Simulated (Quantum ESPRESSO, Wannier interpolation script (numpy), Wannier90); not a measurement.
# MnAs: cost and accuracy of the Hall conductivities, part 2 of 3

Cheaper and tighter settings are run for MnAs. Which results move, and what do they cost?

Quantum ESPRESSO and Wannier90; PBE, plane waves, spinors with spin–orbit coupling; Wannier interpolation.

So far. Step 6 (Berry-phase sums): On the meshes from coarse to fine the spin Hall component z:xy at 300 K reads -3, 36 and 12 (hbar/e) S/cm. The value is small, and the last step changes it by about 24.

The database entry behind the starting cell differs from later determinations by our own check (0.1 to 0.3 % short, probably kX units), so it need not match the best structure at ambient conditions.

### Step 7. The state with spin–orbit coupling, Quantum ESPRESSO

Level of this step: PBE plane-wave DFT on spinors with spin-orbit coupling, PseudoDojo norm-conserving fully relativistic potentials (Quantum ESPRESSO).

The chain is run anew with the cutoff, the self-consistent mesh and the top of the frozen window raised together, so their effects aren't told apart.

Starting order: parallel moments, majority spin along (0.00, 0.00, 1.00).

File scf.in:

```
&control
  calculation = 'scf', prefix = 'w', outdir = './tmp', pseudo_dir = './pseudo'
/
&system
  ibrav = 0, nat = 4, ntyp = 2
  ecutwfc = 82
  occupations = 'smearing', smearing = 'fd', degauss = 0.003675
  nbnd = 91
  noncolin = .true., lspinorb = .true.
  starting_magnetization(1) = 0.350, angle1(1) = 0.0000, angle2(1) = 0.0000
/
&electrons
  conv_thr = 1e-09, mixing_beta = 0.4, mixing_mode = 'plain', electron_maxstep = 100
/
CELL_PARAMETERS angstrom
 3.71000000 0.00000000 0.00000000
 -1.85500000 3.21295425 0.00000000
 0.00000000 0.00000000 5.69100000
ATOMIC_SPECIES
 Mn 1.0 Mn.upf
 As 1.0 As.upf
ATOMIC_POSITIONS crystal
 Mn 0.00000000 0.00000000 0.00000000
 Mn 0.00000000 0.00000000 0.50000000
 As 0.33333333 0.66666667 0.25000000
 As 0.66666667 0.33333333 0.75000000
K_POINTS automatic
 7 7 4 0 0 0
```

The run is started by

```console
> OMP_NUM_THREADS=1 mpirun -n 4 pw.x -nk 4 -in scf.in > scf.out
```

The program printed:

```text
[excerpt: banner, timings and solver notes left out]
[banner, memory and clock lines left out]
     bravais-lattice index     =            0
     lattice parameter (alat)  =       7.0109  a.u.
     unit-cell volume          =     457.7872 (a.u.)^3
     number of atoms/cell      =            4
     number of atomic types    =            2
     number of electrons       =        60.00
[...]
xc contribution           =    -168.38356613 Ry
     ewald contribution        =    -522.18999775 Ry
     total magnetization       =     0.00    -0.00     6.43 Bohr mag/cell
     absolute magnetization    =     7.23 Bohr mag/cell
     convergence has been achieved in  11 iterations
     XML data file, charge density, pseudopotentials, collected wavefunctions
                                        0.00s GPU  (     310 calls)
                                        0.00s GPU  (     310 calls)
[key lines of the parts left out:]
!    total energy              =    -859.85223667 Ry
the Fermi energy is    13.5370 ev
```

The job ended after 2.9 min (4 MPI ranks of Arm Neoverse V2, shared host).

Read from the output:

* Fermi energy: 13.54 eV
* magnetization: 0, 0, 6.43 μB
* absolute magnetization: 7.23 μB

The run ends ferromagnetic, in the typed pattern.

Against the run before, the free energy moves by -139 meV an atom.

### Step 8. Wannier90

Wannier90 is run for this member, with no localisation steps.

File w.win:

```
num_wann = 52
num_bands = 106
exclude_bands = 1-36
dis_win_max = 44.14
dis_froz_max = 16.54
dis_num_iter = 100
dis_conv_tol = 1e-7
dis_mix_ratio = 0.8
num_iter = 0
conv_tol = 1e-6
conv_window = 4
num_print_cycles = 50
guiding_centres = true
spinors = true
spn_formatted = true
write_u_matrices = true
begin projections
f=0.000000,0.000000,0.000000:s;p;d
f=0.000000,0.000000,0.500000:s;p;d
f=0.333333,0.666667,0.250000:s;p
f=0.666667,0.333333,0.750000:s;p
end projections
begin unit_cell_cart
ang
 3.71000000 0.00000000 0.00000000
 -1.85500000 3.21295425 0.00000000
 0.00000000 0.00000000 5.69100000
end unit_cell_cart
begin atoms_frac
Mn 0.00000000 0.00000000 0.00000000
Mn 0.00000000 0.00000000 0.50000000
As 0.33333333 0.66666667 0.25000000
As 0.66666667 0.33333333 0.75000000
end atoms_frac
mp_grid = 4 4 3
begin kpoints
 0.0000000000 0.0000000000 0.0000000000
 0.0000000000 0.0000000000 0.3333333333
 0.0000000000 0.0000000000 0.6666666667
 ... (the rest of the uniform mesh)
end kpoints
```

The run is started by

```console
> OMP_NUM_THREADS=1 mpirun -n 4 wannier90.x w > wannier90.out
```

The program printed:

```text
[excerpt: banners, tables of k-points and intermediate centres left out]
                                    SYSTEM
                                    ------
                              Lattice Vectors (Ang)
                    a_1     3.710000   0.000000   0.000000
                    a_2    -1.855000   3.212954   0.000000
                    a_3     0.000000   0.000000   5.691000
                   Unit Cell Volume:      67.83706  (Ang^3)
                        Reciprocal-Space Vectors (Ang^-1)
                    b_1     1.693581   0.977789  -0.000000
[...]
 All done: wannier90 exiting
```

Numbers from this step:

| Property | Result |
| --- | --- |
| gauge-invariant spread | 41.81 Å² |
| diagonal spread | 0.006918 Å² |
| off-diagonal spread | 28.38 Å² |
| total spread | 70.20 Å² |

Interpolated by postw90 (geninterp) along a path through the zone, the model misses the run's bands near the Fermi energy by 15 meV r.m.s. (99 meV at most).

### Step 9. Berry-phase sums

The same sums are made on Wannier90's model.

File berry.in:

```
seed = w
model = wannier90
reduce_mesh = true
fermi_energy = 13.53704
temperature = 300
threads = 4
electrons = 24
moments = 0.000 -0.000 3.244  -0.000 0.000 3.244  -0.000 0.000 -0.130  0.000 -0.000 -0.130
meshes = 28 28 21  60 60 45  88 88 66
outer_window = 0.1 44.14
frozen_window = 0.1 16.54
broadening = 0.05
plane = -0.0 -0.5 -0.5  0 1 0  0 0 1
plane_points = 61
node_window = 0.2
node_mesh = 10
```

The run is started by

```console
> python berry.py berry.in
```

The program printed:

```text
Wannier interpolation of Berry-phase quantities

 bands 106, functions 52, k-points 48 (4 4 3), neighbours 8
 states in the outer window: 91 to 105; frozen: 33 to 36
 subspace: Omega_I = 41.8081 A^2 [...]; least singular value of the projections 2.71e-01; [...]; share on the trial orbitals 0.9766
 total spread 70.1992 A^2
   n      centre (A)                     spread (A^2)
   1    0.0000    0.0000    0.0000     1.9884
   2    0.0000    0.0000    0.0000     2.1152
   3    0.0000    0.0000    0.0000     2.2584
   4    0.0000    0.0000    0.0000     2.3830
   5    0.0000    0.0000    0.0000     2.0884
   6    0.0000    0.0000    0.0000     2.2384
[...]
sums are averaged over 24 operations of the point group (12 with time reversal)
 Fermi level of the model for 24 electrons at 300 K: 13.5176 eV (-19 meV from the typed one)
 model ready after 14 s

 anomalous Hall conductivity at the Fermi level (S/cm)
   mesh            T = 0: yz          zx          xy    |  T: yz          zx          xy       seconds   points summed
   28   28   21          0.0         0.0      -585.2  |         0.0         0.0      -576.3      32.8     16464
   60   60   45          0.0         0.0      -629.6  |         0.0         0.0      -881.2      20.3     10368
   88   88   66          0.0         0.0      -646.8  |         0.0         0.0      -657.9      58.5     29952
 mesh 28 28 21: spin Hall z:xy x:yz y:zx     -26.6      36.6    -199.9; orbital     482.7     984.5    1131.8; Nernst   0.000   0.000   2.224
 mesh 60 60 45: spin Hall z:xy x:yz y:zx       2.4     -14.9    -249.6; orbital     474.4     988.3    1136.1; Nernst   0.000   0.000   3.597
 mesh 88 88 66: spin Hall z:xy x:yz y:zx      -7.1      23.2    -237.7; orbital     467.8     986.9    1119.2; Nernst   0.000   0.000   2.428
 largest part removed by the averaging on the shifted mesh 28 28 21 (noise of model and mesh): ahc 17, shc 48, ohc 33

 at the Fermi level, T = 300 K: states below 24.000, density of states 2.445 /eV a cell
 anomalous Nernst conductivity yz zx xy (A/(m K)):     0.000     0.000     2.428
 plasma energies xx yy zz (eV):    4.747    4.747    5.325
 spin moment of the model (muB):    0.000    0.000    6.479
 orbital moment about the atoms (muB):   0.0000   0.0000   0.0454
 spin Hall conductivity ((hbar/e) S/cm); rows current, columns field
   x         0.0        0.0        0.0
             0.0        0.0       23.2
             0.0      237.7        0.0
   y         0.0        0.0      -23.2
             0.0        0.0        0.0
          -237.7        0.0        0.0
   z         0.0       -7.1        0.0
             7.1        0.0        0.0
             0.0        0.0        0.0
 orbital (atom-centred) Hall conductivity ((hbar/e) S/cm); rows current, columns field
   x         0.0        0.0        0.0
             0.0        0.0      986.9
             0.0    -1119.2        0.0
   y         0.0        0.0     -986.9
             0.0        0.0        0.0
          1119.2        0.0        0.0
   z         0.0      467.8        0.0
          -467.8        0.0        0.0
             0.0        0.0        0.0
[...]
curvature map on 61 x 61 points: largest |Omega| x y z (A^2)        0.0      550.5      962.7

 touching points of neighbouring bands within 0.2 eV: 39 found (27 s; the search isn't exhaustive)
    k (fractional)              lower band  E-EF (eV)  Chern number
   0.0002   0.0001   0.0522       22      -0.046 line or unresolved
   0.0003  -0.0002  -0.0522       22      -0.046 line or unresolved
  -0.3825  -0.3748   0.0000       24      -0.063 line or unresolved
   0.4862   0.4864  -0.4675       24       0.106 line or unresolved
   0.0005  -0.0002   0.0467       20      -0.048 line or unresolved
   0.3917   0.0872   0.4685       24      -0.030 line or unresolved
   0.0872   0.3917   0.4685       24      -0.030 line or unresolved
  -0.3802   0.3082  -0.5000       23       0.010 line or unresolved
   0.3082  -0.3802  -0.5000       23       0.010 line or unresolved
   0.2478   0.3687   0.0000       24      -0.052 line or unresolved
   0.3687   0.2478   0.0000       24      -0.052 line or unresolved
   0.1854  -0.2485  -0.5000       25       0.167 line or unresolved
  -0.2485   0.1854  -0.5000       25       0.167 line or unresolved
   0.1149   0.1149  -0.3577       24       0.138       -1
   0.4789  -0.3917  -0.4685       24      -0.030 line or unresolved
  -0.3917   0.4789  -0.4685       24      -0.030 line or unresolved
  -0.0626  -0.3335  -0.4862       24       0.044 line or unresolved
  -0.3335  -0.0626  -0.4862       24       0.044 line or unresolved
   0.3917  -0.4789   0.4685       24      -0.030 line or unresolved
  -0.4789   0.3917   0.4685       24      -0.030 line or unresolved
  -0.2931  -0.3537   0.0000       25       0.021 line or unresolved
  -0.3537  -0.2931   0.0000       25       0.021 line or unresolved
   0.3526   0.3544   0.0000       25       0.020 line or unresolved
  -0.0872   0.4789  -0.4685       24      -0.030 line or unresolved
   0.4789  -0.0872  -0.4685       24      -0.030 line or unresolved
   0.4614   0.4614  -0.4788       24      -0.010 line or unresolved
  -0.1112   0.2225   0.2463       24       0.124 line or unresolved
   0.2225  -0.1112   0.2463       24       0.124 line or unresolved
  -0.2465  -0.3835   0.0000       24      -0.055 line or unresolved
  -0.3835  -0.2465   0.0000       24      -0.055 line or unresolved
  -0.1112  -0.1112   0.2462       24       0.124 line or unresolved
  -0.4574  -0.4646  -0.4779       24      -0.012 line or unresolved
  -0.4646  -0.4574  -0.4779       24      -0.012 line or unresolved
   0.4789  -0.3917   0.4685       24      -0.030 line or unresolved
  -0.3917   0.4789   0.4685       24      -0.030 line or unresolved
  -0.3744  -0.3744   0.0538       25       0.007 line or unresolved
  -0.3736  -0.3736  -0.0502       25       0.003 line or unresolved
   0.1312   0.1312   0.3571       23       0.066       +1
  -0.2646  -0.3570   0.0000       24      -0.021 line or unresolved

 done after 166 s
```

Elapsed: 2.8 min, on 4 threads; peak memory 0.59 GiB.

The model follows the run's bands within 1.5 eV of the Fermi energy to 15 meV r.m.s. and 99 meV at worst, inside the 50 and 400 meV that were set as limits.

On the meshes from coarse to fine the Hall conductivity along the spin axis at 300 K reads -576, -881 and -658 S/cm. The last step changes it by about 34 %, so the sum is not converged.

On the meshes from coarse to fine the spin Hall component z:xy at 300 K reads -27, 2 and -7 (hbar/e) S/cm. The value is small, and the last step changes it by about 10.

### Step 10. Self-consistent run, Quantum ESPRESSO

The chain is run anew with the cutoff, the self-consistent mesh, the Wannier mesh and the top of the frozen window raised together, so their effects aren't told apart.

Starting order: parallel moments, majority spin along (0.00, 0.00, 1.00).

scf.in, as its differences from that of step 7:

```diff
@@ -5,3 +5,3 @@
   ibrav = 0, nat = 4, ntyp = 2
-  ecutwfc = 82
+  ecutwfc = 96
   occupations = 'smearing', smearing = 'fd', degauss = 0.003675
@@ -27,2 +27,2 @@
 K_POINTS automatic
- 7 7 4 0 0 0
+ 8 8 5 0 0 0
```

The run is started by

```console
> OMP_NUM_THREADS=1 mpirun -n 4 pw.x -nk 4 -in scf.in > scf.out
```

The program printed:

```text
[excerpt: banner, timings and solver notes left out]
[banner, memory and clock lines left out]
     bravais-lattice index     =            0
     lattice parameter (alat)  =       7.0109  a.u.
     unit-cell volume          =     457.7872 (a.u.)^3
     number of atoms/cell      =            4
     number of atomic types    =            2
     number of electrons       =        60.00
[...]
xc contribution           =    -168.38837573 Ry
     ewald contribution        =    -522.18999775 Ry
     total magnetization       =     0.00     0.00     6.47 Bohr mag/cell
     absolute magnetization    =     7.23 Bohr mag/cell
     convergence has been achieved in  12 iterations
     XML data file, charge density, pseudopotentials, collected wavefunctions
                                        0.00s GPU  (     439 calls)
                                        0.00s GPU  (     439 calls)
[key lines of the parts left out:]
!    total energy              =    -859.85480532 Ry
the Fermi energy is    13.4957 ev
```

The job ended after 4.9 min (4 MPI ranks).

Numbers from this step:

| Property | Result |
| --- | --- |
| Fermi energy | 13.50 eV |
| magnetization | 0, 0, 6.47 μB |
| absolute magnetization | 7.23 μB |

The run ends ferromagnetic, in the typed pattern.

Against the run before, the free energy moves by -8.7 meV an atom.

### Step 11. Wannier90

Wannier90 is run for this member, with no localisation steps.

w.win, as its differences from that of step 8:

```diff
@@ -4,3 +4,3 @@
 dis_win_max = 44.14
-dis_froz_max = 16.54
+dis_froz_max = 17.5
 dis_num_iter = 100
@@ -34,3 +34,3 @@
 end atoms_frac
-mp_grid = 4 4 3
+mp_grid = 5 5 3
 begin kpoints
```

The run is started by

```console
> OMP_NUM_THREADS=1 mpirun -n 4 wannier90.x w > wannier90.out
```

The program printed:

```text
[excerpt: banners, tables of k-points and intermediate centres left out]
                                    SYSTEM
                                    ------
                              Lattice Vectors (Ang)
                    a_1     3.710000   0.000000   0.000000
                    a_2    -1.855000   3.212954   0.000000
                    a_3     0.000000   0.000000   5.691000
                   Unit Cell Volume:      67.83706  (Ang^3)
                        Reciprocal-Space Vectors (Ang^-1)
                    b_1     1.693581   0.977789  -0.000000
[...]
 All done: wannier90 exiting
```

Read from the output:

```yaml
gauge_invariant_spread: 43.79 Å²
diagonal_spread: 0.008415 Å²
off_diagonal_spread: 29.48 Å²
total_spread: 73.27 Å²
```

Interpolated by postw90 (geninterp) along a path through the zone, the model misses the run's bands near the Fermi energy by 9 meV r.m.s. (52 meV at most).

(Continued in part 3 of 3.)

[Logs and program files are shortened in this print: banners, set-up blocks, solver, clock and traceback lines can be left out without a mark of their own.]

[Logs are printed without paths, hosts, clocks, repeated set-up lines and the standing remarks that a program may print on its own settings, such as how far it seeks lower states.]

[Hosts, paths, dates, database ids (printed as entryN), source tags and the programs' standing remarks are cut or masked in the printed files.]

[Where a cell is said to come from a database of computed structures, the database is the Materials Project.]

[Lattice constants of own cells that a recipe calls measured were typed without a cited source.]

[This study's Quantum ESPRESSO runs used version 7.5.]
